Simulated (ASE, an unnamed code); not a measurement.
# What went wrong? cubic perovskite-type KMgH3, displaced supercell (135 atoms)

Program: the unnamed code. The cell: 27 K, 27 Mg and 81 H.

Input file input.yaml:

```yaml
crystal:
  lattice:
    - [12.075, 0.0, 0.0]
    - [0.0, 12.075, 0.0]
    - [0.0, 0.0, 12.075]
  atoms:
    - { symbol: K, position: [0.99293, 0.99798, 0.00571] }
    - { symbol: Mg, position: [0.15961, 0.16177, 0.17371] }
    - { symbol: H, position: [0.16129, 0.16754, 0.0026] }
    - { symbol: H, position: [0.99707, 0.16451, 0.16862] }
    - { symbol: H, position: [0.16459, 0.00184, 0.15801] }
    - { symbol: K, position: [0.99563, 0.00068, 0.33795] }
    - { symbol: Mg, position: [0.16481, 0.16516, 0.50026] }
    - { symbol: H, position: [0.1692, 0.16687, 0.33108] }
    - { symbol: H, position: [0.99534, 0.16582, 0.50013] }
    - { symbol: H, position: [0.16222, 0.99573, 0.50131] }
    - { symbol: K, position: [0.00661, 0.99724, 0.67198] }
    - { symbol: Mg, position: [0.16544, 0.16413, 0.83367] }
    - { symbol: H, position: [0.17028, 0.17226, 0.66769] }
    - { symbol: H, position: [0.00445, 0.16182, 0.83078] }
    - { symbol: H, position: [0.17254, 0.00023, 0.82848] }
    - { symbol: K, position: [0.00231, 0.3388, 0.0079] }
    - { symbol: Mg, position: [0.1661, 0.49785, 0.16512] }
    - { symbol: H, position: [0.16062, 0.49655, 0.00048] }
    [... 111 atom lines left out ...]
    - { symbol: H, position: [0.83075, 0.66077, 0.50067] }
    - { symbol: K, position: [0.65945, 0.66639, 0.66087] }
    - { symbol: Mg, position: [0.83543, 0.82798, 0.83691] }
    - { symbol: H, position: [0.83458, 0.82911, 0.65604] }
    - { symbol: H, position: [0.65959, 0.8329, 0.83864] }
    - { symbol: H, position: [0.82904, 0.66986, 0.83355] }
kpoints:
  mp_grid: { grid: [1, 1, 1] }
hamiltonian:
  xc: pbe
scf:
  occupations: { method: gaussian, width: 0.05 }
  max_iter: 100
output:
  forces: true
accuracy: 2.5
```

The run is started by

```bash
$ dft run input.yaml --threads 4 --pin off --max-ram 8192MiB --backend cpu --events-out ev --progress --plain --runs-dir out
```

The program printed:

```text
Error: YAML parse error: error: line 151 column 1: unknown variant `2.5`, expected one of low, medium, high
   --> <input>:151:1
    |
149 | output:
150 |   forces: true
151 | accuracy: 2.5
    | ^ unknown variant `2.5`, expected one of low, medium, high
```

It took 0.03 s on 4 threads of Intel Xeon Platinum 8259CL at 2.50GHz (Skylake/Cascade Lake), shared host; peak memory 0.03 GiB.

Q: Name the fault and the fix.

A value that the key doesn't take: accuracy = 2.5.

The fix is to take out accuracy.

The program refused it before any cycle.

[Logs are printed without paths, hosts, clocks, repeated set-up lines and the standing remarks that a program may print on its own settings, such as how far it seeks lower states.]

[Hosts, paths, dates, database ids (printed as entryN), source tags and the programs' standing remarks are cut or masked in the printed files.]
